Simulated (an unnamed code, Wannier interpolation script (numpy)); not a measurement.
# CuPd: Hall response under strain

Aim: follow the Hall conductivities of CuPd as the cell is strained.

Main program and level: unnamed code; PBE, plane waves, spinors with spin–orbit coupling; Wannier interpolation.

## (1) Set-up

The structure is orthorhombic, space group Cmmm (No. 65). Conventional cell: a = 3.035 Å, b = 4.394 Å, c = 4.188 Å, α = 90.00°, β = 90.00°, γ = 90.00°. Cu has 4 Pd at 2.59 Å and 4 Cu at 2.67 Å nearest. Nearest to Pd lie 4 Cu at 2.59 Å and 4 Pd at 2.67 Å. Farther neighbours are not listed.

The cell is taken from the Materials Project. The cell comes from a database of computed structures and need not be a phase that has been made.

## (2) The state with spin–orbit coupling, the unnamed code

Without spin–orbit coupling the spin Hall conductivity of a non-magnetic crystal vanishes, so the run uses two-component states. It also sets the energy scale for the windows of the Wannier step. A path through the zone is solved too, as a test for the model.

Contents of input.yaml:

```yaml
crystal:
  lattice:
    - [1.517327, -2.19697, 0.0]
    - [1.517327, 2.19697, 0.0]
    - [0.0, 0.0, 4.187999]
  atoms:
    - { symbol: Cu, position: [0.0, 0.0, 0.0] }
    - { symbol: Pd, position: [0.5, 0.5, 0.5] }
kpoints:
  mp_grid: { grid: [8, 8, 5] }
  band_path:
    path:
      - [0.0, 0.0, 0.0]
      - [-0.5, 0.5, 0.0]
      - [-0.3692477319, 0.6307522681, 0.0]
      - [0.3692477319, 0.3692477319, 0.0]
      - [0.0, 0.0, 0.0]
      - [0.0, 0.0, 0.5]
    npoints: 15
scf:
  occupations: { method: fermi_dirac, width: 0.05 }
  n_extra_bands: 17
  max_iter: 120
hamiltonian:
  xc: pbe
magnetization:
  noncollinear: true
  spin_orbit: true
output:
  write_bands: true
  eigenvalues: true
checkpoint:
  write: ck
```

Command:

```sh
$ dft run input.yaml --threads 4 --pin off --max-ram 9216MiB --backend cpu --events-out ev --progress --plain --runs-dir out
```

Numbers of over 12 decimals in the logs are rounded to 6 here.

The log of the run:

```text
scf.n_extra_bands = 17 over 37 filled bands (N_el = 37.0): the run solves 54 bands
Engine: dft, x86_64-unknown-linux-gnu
Pseudopotentials: kind: paw_fr
Pseudopotential: Cu, paw_fr, valence charge 19, recommended cutoff 420 eV (normal), Cu.paw#standard-fr
Pseudopotential: Pd, paw_fr, valence charge 18, recommended cutoff 420 eV (normal), Pd.paw#standard-fr
Functional definition: PBE
[...]
k-point 0: bands = [... 33 lower, 16.1458, 16.4396, 16.4396, 17.1468, 17.1468, 18.2101, 18.2101, 23.8880, ... 13 higher]
  k-point 1: bands = [... 33 lower, 16.0334, 16.3943, 16.3943, 16.7394, 16.7394, 16.8705, 16.8705, 26.0115, ... 13 higher]
  k-point 2: bands = [... 33 lower, 15.7011, 15.8319, 15.8319, 16.1192, 16.1192, 16.4498, 16.4498, 29.8097, ... 13 higher]
  k-point 62: bands = [... 33 lower, 16.1350, 17.6569, 17.6569, 20.7456, 20.7456, 21.7769, 21.7769, 22.9820, ... 13 higher]
[key lines of the parts left out:]
SCF converged after 10 iterations
Magnetization: |M| = 0.0000 μB,  M = (+0.0000, +0.0000, +0.0000) μB
Free energy (F): -13600.507854 eV
Fermi energy:    17.128107 eV
```

Run time: 5.3 s. Hardware: 4 threads of Intel Xeon Platinum 8559C (Emerald Rapids), shared host; peak memory 0.62 GiB.

This step gave:

- Fermi energy: 17.13 eV

The run, held to time reversal, converged; its Fermi energy lies at 17.13 eV on this program's zero.

## (3) Overlaps and projections

The dense sums are done on a tight-binding model made from this coarse mesh. The frozen window covers the Fermi energy, where the model has to be best; the outer window reaches high to give the trial orbitals states to project on.

Trial orbitals: Cu 4s, Cu 4p, Cu 3d, Pd 5s, Pd 5p and Pd 4d (36 spinor functions). The windows are counted from the Fermi energy of the run before: outer to 42.9 eV above it, frozen to 3.0 eV.

input.yaml, the sections that differ from step 2:

```yaml
kpoints:
  mp_grid: { grid: [8, 8, 5] }
checkpoint:
  read: ck
output:
  wannier:
    kmesh: [6, 6, 4]
    projections:
      - { species: Cu, l: s, shell: 4 }
      - { species: Cu, l: p, shell: 4 }
      - { species: Cu, l: d, shell: 3 }
      - { species: Pd, l: s, shell: 5 }
      - { species: Pd, l: p, shell: 5 }
      - { species: Pd, l: d, shell: 4 }
    seedname: w
    disentanglement: { window: [9.31, 60.04], frozen_window: [9.31, 20.13] }
# crystal, scf, hamiltonian, magnetization: as in step 2
```

The log of the run:

```text
Cu: the file doesn't list 4p, so it is added from the neutral free atom; the dataset's partial waves leave at most 7.2e-4 of an orbital's norm unspanned inside its sphere
Pd: the file doesn't list 5s, so it is added from the neutral free atom; the dataset's partial waves leave at most 7.1e-5 of an orbital's norm unspanned inside its sphere
[...]
k-point 0: bands = [... 33 lower, 16.1458, 16.4396, 16.4396, 17.1468, 17.1468, 18.2101, 18.2101, 23.8880, ... 13 higher]
  k-point 1: bands = [... 33 lower, 16.0334, 16.3943, 16.3943, 16.7394, 16.7394, 16.8705, 16.8705, 26.0114, ... 13 higher]
  k-point 2: bands = [... 33 lower, 15.7011, 15.8319, 15.8319, 16.1192, 16.1192, 16.4498, 16.4498, 29.8097, ... 13 higher]
  k-point 62: bands = [... 33 lower, 16.1350, 17.6569, 17.6569, 20.7456, 20.7456, 21.7769, 21.7769, 22.9820, ... 13 higher]
[key lines of the parts left out:]
SCF converged after 3 iterations
Magnetization: |M| = 0.0000 μB,  M = (+0.0000, +0.0000, +0.0000) μB
Free energy (F): -13600.507854 eV
Fermi energy:    17.128103 eV
```

Wall time 20 s (4 threads); peak memory 1.1 GiB.

The run wrote the overlaps, projections and energies for the next step.

## (4) Sums over the zone

Now the model is summed over the zone. Several meshes show the convergence; the finer ones use the symmetry of the state to skip equivalent points.

A script picks the subspace from the projections, lowers the spread by a short descent, and takes spin and orbital operators from the orthonormalised projections. Pairs of states closer than 0.02 eV are damped in the spin and orbital sums (the key broadening serves the optics alone). Meshes are rounded to multiples of the Wannier mesh, and the results are averaged over the point group, which imposes its zeros and equalities. The tops of the windows are set anew from the energies on the Wannier mesh. The key l_leaves_out drops the listed p shells from the orbital operator. 

Contents of berry.in:

```
seed = w
model = projections
fermi_energy = 17.12811
temperature = 300
threads = 4
electrons = 21
meshes = 18 18 12  42 42 28  60 60 40
reduce_mesh = true
outer_window = 9.31 58.86
frozen_window = 9.31 20.13
subspace_iterations = 15
spread_steps = 150
start = atomic
l_leaves_out = 2 5  # p shells of the metals
broadening = 0.1
bands_file = bands.tsv
path = 0 0 0  -0.5 0.5 0  -0.36924773 0.63075227 0  0.36924773 0.36924773 0  0 0 0  0 0 0.5
check_window = 1.5
```

Command:

```sh
$ python berry.py berry.in
```

The log of the run:

```text
Wannier interpolation of Berry-phase quantities

 bands 86, functions 36, k-points 144 (6 6 4), neighbours 8
 states in the outer window: 60 to 68; frozen: 20 to 24
 subspace: Omega_I = 22.5547 A^2 after 15 iterations; least singular value of the projections 4.57e-02; spread descent 45 steps; share on the trial orbitals 0.9907
 total spread 36.7623 A^2
   n      centre (A)                     spread (A^2)
   1    0.0000    0.0000    0.0000     1.3040
   2    0.0000    0.0000    0.0000     1.3040
   3    0.0000    0.0000    0.0000     1.5492
   4    0.0000    0.0000    0.0000     1.5492
   5    0.0000    0.0000    0.0000     1.5216
   6    0.0000    0.0000    0.0000     1.5216
[...]
sums are averaged over 16 operations of the point group (8 with time reversal)
 Fermi level of the model for 21 electrons at 300 K: 17.1833 eV (+55 meV from the typed one)

 bands on the path within 1.5 eV of the Fermi level: miss against the run's own, r.m.s. 4.7 meV, largest 30 meV (1360 levels)
 model ready after 17 s

 anomalous Hall conductivity at the Fermi level (S/cm)
   mesh            T = 0: yz          zx          xy    |  T: yz          zx          xy       seconds   points summed
   18   18   12          0.0         0.0         0.0  |         0.0         0.0         0.0       2.7      3888
   42   42   28          0.0         0.0         0.0  |         0.0         0.0         0.0       5.8      9216
   60   60   40          0.0         0.0         0.0  |         0.0         0.0         0.0      16.7     26784
 mesh 18 18 12: spin Hall z:xy x:yz y:zx     433.2     568.6     401.3; orbital    -383.1    -456.1     167.8; Nernst   0.000   0.000   0.000
 mesh 42 42 28: spin Hall z:xy x:yz y:zx     444.4     624.1     465.3; orbital    -351.6    -650.1     166.6; Nernst   0.000   0.000   0.000
 mesh 60 60 40: spin Hall z:xy x:yz y:zx     451.9     586.9     434.4; orbital    -364.2    -525.4     161.7; Nernst   0.000   0.000   0.000
 largest part removed by the averaging on the shifted mesh 18 18 12 (noise of model and mesh): ahc 0, shc 15, ohc 72

 at the Fermi level, T = 300 K: states below 21.000, density of states 0.872 /eV a cell
[...]
plasma energies xx yy zz (eV):    6.489    6.736    5.716
[...]
spin Hall conductivity ((hbar/e) S/cm); rows current, columns field
   x         0.0        0.0        0.0
             0.0        0.0      586.9
             0.0     -565.0        0.0
   y         0.0        0.0     -464.7
             0.0        0.0        0.0
           434.4        0.0        0.0
   z         0.0      451.9        0.0
          -461.7        0.0        0.0
             0.0        0.0        0.0
 orbital (atom-centred) Hall conductivity ((hbar/e) S/cm); rows current, columns field
   x         0.0        0.0        0.0
             0.0        0.0     -525.4
             0.0       49.5        0.0
   y         0.0        0.0      272.9
             0.0        0.0        0.0
           161.7        0.0        0.0
   z         0.0     -364.2        0.0
            98.5        0.0        0.0
             0.0        0.0        0.0
[...]
done after 43 s
```

Run time: 43 s. Hardware: 4 threads; peak memory 0.69 GiB; 2.1 min of CPU time.

Counting electrons on the dense mesh moves the Fermi energy by +55 meV from the typed one; the mesh and smearing of the self-consistent run and the miss of the model all enter. All sums of the script use the moved value.

The model follows the run's bands within 1.5 eV of the Fermi energy to 4.7 meV r.m.s. and 30 meV at worst, inside the 50 and 400 meV that were set as limits.

On the meshes from coarse to fine the spin Hall component z:xy at 300 K reads 433, 444 and 452 (hbar/e) S/cm. The last step changes it by about 2 %, in the same direction as the step before and not much less, so it is still drifting.

T = 300 K, mesh [60, 60, 40]. Spin Hall conductivity against shift of the Fermi energy, zero at the neutral filling; values in (hbar/e) S/cm:

```csv
shift of the Fermi energy (eV),z:xy,x:yz,y:zx
-1.50,328,565,109
-1.40,306,495,528
-1.35,271,513,563
-1.25,250,777,900
-1.20,255,834,980
-1.10,443,936,1083
-1.00,677,1360,1164
-0.95,821,1500,950
-0.85,1060,1535,717
-0.75,1318,1518,833
-0.70,1343,1419,822
-0.60,1362,1101,660
-0.55,1363,1006,618
-0.45,1165,903,589
-0.35,916,764,558
-0.30,842,715,514
-0.20,691,676,446
-0.10,577,696,431
-0.05,515,670,433
0.00,452,587,434
0.05,407,517,439
0.10,375,483,456
0.20,325,427,456
0.30,286,400,474
0.35,270,367,466
0.45,242,329,490
0.55,214,282,434
0.60,196,258,382
0.70,169,215,293
0.75,158,198,278
0.85,140,171,203
0.95,128,138,154
1.00,126,110,107
1.10,134,92,72.3
1.20,143,83.2,51.9
1.25,136,89.1,60.7
1.35,126,90.4,66
1.40,125,86.5,60.7
1.50,122,78.9,50.3
```

## (5) SCF on spinors, the unnamed code

The cell is changed (axial strain +0.040, counted from the unstrained cell), and the chain is run anew.

The cell differs from the one that the last finished run ended in (a 2.670 → 2.618 Å, b 2.670 → 2.618 Å, c 4.188 → 4.356 Å).

input.yaml, the sections that differ from step 3:

```yaml
crystal:
  lattice:
    - [1.48786153, -2.15430633, 0.0]
    - [1.48786153, 2.15430633, 0.0]
    - [0.0, 0.0, 4.35551896]
  atoms:
    - { symbol: Cu, position: [0.0, 0.0, 0.0] }
    - { symbol: Pd, position: [0.5, 0.5, 0.5] }
kpoints:
  mp_grid: { grid: [9, 9, 5] }
  band_path:
    path:
      - [0.0, 0.0, 0.0]
      - [-0.5, 0.5, 0.0]
      - [-0.3692477307, 0.6307522693, 0.0]
      - [0.3692477307, 0.3692477307, 0.0]
      - [0.0, 0.0, 0.0]
      - [0.0, 0.0, 0.5]
    npoints: 15
output:
  write_bands: true
  eigenvalues: true
checkpoint:
  write: ck
# scf, hamiltonian, magnetization: as in step 3
```

Command:

```sh
$ dft run input.yaml --threads 4 --pin off --max-ram 9216MiB --backend cpu --events-out ev --progress --plain --runs-dir out
```

The log of the run:

```text
[...]
Crystal: 2 atoms, lattice volume = 27.922 Å³
Basis set: ecut = 420 eV, 545 PW (Γ)
Bands: 54, of which v1, the nominal top of the filled ones, is band 37 counted from 1 (36 counted from 0)
Symmetry: 8 space group operations + 8 with time reversal
[...]
k-points: 75 of 405
Projection manifold: j_resolved (fully-relativistic pseudo-atomic orbitals)
[...]
k-point 0: bands = [... 33 lower, 16.0670, 16.5640, 16.5640, 17.0407, 17.0407, 17.6533, 17.6533, 22.9957, ... 13 higher]
  k-point 1: bands = [... 33 lower, 15.9884, 16.2940, 16.2940, 16.5681, 16.5681, 16.8203, 16.8203, 24.9754, ... 13 higher]
  k-point 2: bands = [... 33 lower, 15.7619, 15.8642, 15.8642, 16.2152, 16.2152, 16.5949, 16.5949, 28.5668, ... 13 higher]
  k-point 74: bands = [... 33 lower, 16.1667, 17.6769, 17.6769, 19.7174, 19.7174, 21.4744, 21.4744, 23.6013, ... 13 higher]
[key lines of the parts left out:]
SCF converged after 10 iterations
Magnetization: |M| = 0.0000 μB,  M = (+0.0000, +0.0000, +0.0000) μB
Free energy (F): -13600.512068 eV
Fermi energy:    17.210860 eV
```

Run time: 4.6 s. Hardware: 4 threads; peak memory 0.64 GiB.

Numbers from this step:

| Quantity | Value |
| --- | --- |
| Fermi energy | 17.21 eV |

The run, held to time reversal, converged; its Fermi energy lies at 17.21 eV on this program's zero.

## (6) Wannier functions

The Wannier step is made anew for this run.

Trial orbitals: Cu 4s, Cu 4p, Cu 3d, Pd 5s, Pd 5p and Pd 4d (36 spinor functions). The windows are counted from the Fermi energy of the run before: outer to 42.9 eV above it, frozen to 3.0 eV.

input.yaml, the sections that differ from step 5:

```yaml
kpoints:
  mp_grid: { grid: [9, 9, 5] }
checkpoint:
  read: ck
output:
  wannier:
    kmesh: [6, 6, 3]
    projections:
      - { species: Cu, l: s, shell: 4 }
      - { species: Cu, l: p, shell: 4 }
      - { species: Cu, l: d, shell: 3 }
      - { species: Pd, l: s, shell: 5 }
      - { species: Pd, l: p, shell: 5 }
      - { species: Pd, l: d, shell: 4 }
    seedname: w
    disentanglement: { window: [9.31, 60.12], frozen_window: [9.31, 20.21] }
# crystal, scf, hamiltonian, magnetization: as in step 5
```

The log of the run:

```text
[...]
Crystal: 2 atoms, lattice volume = 27.922 Å³
Basis set: ecut = 420 eV, 545 PW (Γ)
Bands: 54, of which v1, the nominal top of the filled ones, is band 37 counted from 1 (36 counted from 0)
Symmetry: 8 space group operations + 8 with time reversal
[...]
k-points: 75 of 405
Projection manifold: j_resolved (fully-relativistic pseudo-atomic orbitals)
[...]
k-point 0: bands = [... 33 lower, 16.0669, 16.5640, 16.5640, 17.0407, 17.0407, 17.6533, 17.6533, 22.9957, ... 13 higher]
  k-point 1: bands = [... 33 lower, 15.9884, 16.2940, 16.2940, 16.5681, 16.5681, 16.8203, 16.8203, 24.9754, ... 13 higher]
  k-point 2: bands = [... 33 lower, 15.7619, 15.8642, 15.8642, 16.2152, 16.2152, 16.5949, 16.5949, 28.5668, ... 13 higher]
  k-point 74: bands = [... 33 lower, 16.1667, 17.6769, 17.6769, 19.7174, 19.7174, 21.4744, 21.4744, 23.6013, ... 13 higher]
[key lines of the parts left out:]
SCF converged after 3 iterations
Magnetization: |M| = 0.0000 μB,  M = (+0.0000, +0.0000, +0.0000) μB
Free energy (F): -13600.512068 eV
Fermi energy:    17.210853 eV
```

It took 15 s on 4 threads; peak memory 0.96 GiB; 44 s of CPU time.

The run wrote the overlaps, projections and energies for the next step.

## (7) Interpolation on dense meshes

The script again builds its own model from the overlaps and sums it.

Contents of berry.in:

```
seed = w
model = projections
fermi_energy = 17.21086
temperature = 300
threads = 4
electrons = 21
meshes = 18 18 9  42 42 21  66 66 33
reduce_mesh = true
outer_window = 9.31 59.50
frozen_window = 9.31 20.21
subspace_iterations = 15
spread_steps = 150
start = atomic
broadening = 0.1
bands_file = bands.tsv
path = 0 0 0  -0.5 0.5 0  -0.36924773 0.63075227 0  0.36924773 0.36924773 0  0 0 0  0 0 0.5
check_window = 1.5
```

Command:

```sh
$ python berry.py berry.in
```

The log of the run:

```text
Wannier interpolation of Berry-phase quantities

 bands 88, functions 36, k-points 108 (6 6 3), neighbours 8
 states in the outer window: 62 to 70; frozen: 20 to 24
 subspace: Omega_I = 22.1520 A^2 after 15 iterations; least singular value of the projections 4.10e-02; spread descent 150 steps; share on the trial orbitals 0.9896
 total spread 27.6929 A^2
   n      centre (A)                     spread (A^2)
   1   -0.1020   -0.5504    0.1028     0.8059
   2    0.0302    0.5595   -0.1057     0.8013
   3   -0.0078   -0.0041   -0.5529     0.8936
   4   -0.0044   -0.0070    0.5404     0.9064
   5    0.6086   -0.0571    0.0192     0.8183
   6   -0.5904    0.0233   -0.0126     0.7899
[...]
sums are averaged over 16 operations of the point group (8 with time reversal)
 Fermi level of the model for 21 electrons at 300 K: 17.2102 eV (-1 meV from the typed one)

 bands on the path within 1.5 eV of the Fermi level: miss against the run's own, r.m.s. 8.0 meV, largest 44 meV (1280 levels)
 model ready after 25 s

 anomalous Hall conductivity at the Fermi level (S/cm)
   mesh            T = 0: yz          zx          xy    |  T: yz          zx          xy       seconds   points summed
   18   18    9          0.0         0.0         0.0  |         0.0         0.0         0.0       2.1      2916
   42   42   21          0.0         0.0         0.0  |         0.0         0.0         0.0       4.7      6912
   66   66   33          0.0         0.0         0.0  |         0.0         0.0         0.0      15.3     23328
 mesh 18 18 9: spin Hall z:xy x:yz y:zx     480.6     404.7     335.4; orbital   -2089.0   -1949.9   -1564.0; Nernst   0.000   0.000   0.000
 mesh 42 42 21: spin Hall z:xy x:yz y:zx     505.5     489.6     372.4; orbital   -2484.3   -2262.7   -1675.6; Nernst   0.000   0.000   0.000
 mesh 66 66 33: spin Hall z:xy x:yz y:zx     507.4     469.9     391.1; orbital   -2394.9   -2213.9   -1630.8; Nernst   0.000   0.000   0.000
 largest part removed by the averaging on the shifted mesh 18 18 9 (noise of model and mesh): ahc 8, shc 22, ohc 365

 at the Fermi level, T = 300 K: states below 21.003, density of states 0.848 /eV a cell
[...]
plasma energies xx yy zz (eV):    6.564    6.813    5.915
[...]
spin Hall conductivity ((hbar/e) S/cm); rows current, columns field
   x         0.0        0.0        0.0
             0.0        0.0      469.9
             0.0     -465.0        0.0
   y         0.0        0.0     -398.3
             0.0        0.0        0.0
           391.1        0.0        0.0
   z         0.0      507.4        0.0
          -513.9        0.0        0.0
             0.0        0.0        0.0
 orbital (atom-centred) Hall conductivity ((hbar/e) S/cm); rows current, columns field
   x         0.0        0.0        0.0
             0.0        0.0    -2213.9
             0.0     1921.1        0.0
   y         0.0        0.0     2474.5
             0.0        0.0        0.0
         -1630.8        0.0        0.0
   z         0.0    -2394.9        0.0
          1017.8        0.0        0.0
             0.0        0.0        0.0
[...]
done after 47 s
```

The job ended after 47 s (4 threads; peak memory 0.55 GiB).

The model follows the run's bands within 1.5 eV of the Fermi energy to 8.0 meV r.m.s. and 44 meV at worst, inside the 50 and 400 meV that were set as limits.

On the meshes from coarse to fine the spin Hall component z:xy at 300 K reads 481, 506 and 507 (hbar/e) S/cm. The last step changes it by under 1 %, so at the Fermi energy the sum has settled for this model.

[end of part 1 of 2]

[Logs and program files are shortened in this print: banners, set-up blocks, solver, clock and traceback lines can be left out without a mark of their own.]

[Logs are printed without paths, hosts, clocks, repeated set-up lines and the standing remarks that a program may print on its own settings, such as how far it seeks lower states.]

[Hosts, paths, dates, database ids (printed as entryN), source tags and the programs' standing remarks are cut or masked in the printed files.]

[Where a cell is said to come from a database of computed structures, the database is the Materials Project.]

[Lattice constants of own cells that a recipe calls measured were typed without a cited source.]
